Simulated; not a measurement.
```
Electron mobility of C (Diamond) from the Boltzmann equation
1.0
     0.00000    1.78337    1.78337
     1.78337    0.00000    1.78337
     1.78337    1.78337    0.00000
C
2
Direct
  0.50000 0.50000 0.50000
  0.75000 0.75000 0.75000
# method: DFT r2SCAN, scalar-relativistic, plane waves, PAW
# program: unnamed code
# settings of one run: cutoff 500 eV, 8×8×8 k-mesh, fixed occupations, 4×4×4 supercell, PAW set soft 2
# cost: 6 runs, 5.8 min in all on 1 × NVIDIA GB200 with 16 threads of Arm Neoverse V2, shared host (the runs of this entry)
# notes: The program’s warnings: unscreened carriers. Impurities, carrier–carrier scattering and the bands’ shift with temperature are left out. Semilocal functionals usually give gaps that are too small, and light masses that are too light along with them. The cell is held at the given size, where this functional leaves a pressure of -2.4 GPa; gaps, masses and elastic constants belong to that cell. Without spin–orbit coupling the valence top is threefold; the coupling would split off one band and change the heavy-hole masses.
# electron mobility at 200 K, 1.00e17 cm⁻³: 3597 cm²/Vs
# electron mobility at 200 K, 1.00e19 cm⁻³: 3422 cm²/Vs
# electron mobility at 300 K, 1.00e17 cm⁻³: 1722 cm²/Vs
# electron mobility at 300 K, 1.00e19 cm⁻³: 1669 cm²/Vs
# electron mobility at 400 K, 1.00e17 cm⁻³: 908 cm²/Vs
# electron mobility at 400 K, 1.00e19 cm⁻³: 886 cm²/Vs
# electron mobility at 500 K, 1.00e17 cm⁻³: 520 cm²/Vs
# electron mobility at 500 K, 1.00e19 cm⁻³: 509 cm²/Vs
```

[Launcher and loader lines and one remark on files are left out of these logs.]

[Logs are printed without paths, hosts, clocks, repeated set-up lines and the standing remarks that a program may print on its own settings, such as how far it seeks lower states.]

[Hosts, paths, dates, database ids (printed as entryN), source tags and the programs' standing remarks are cut or masked in the printed files.]
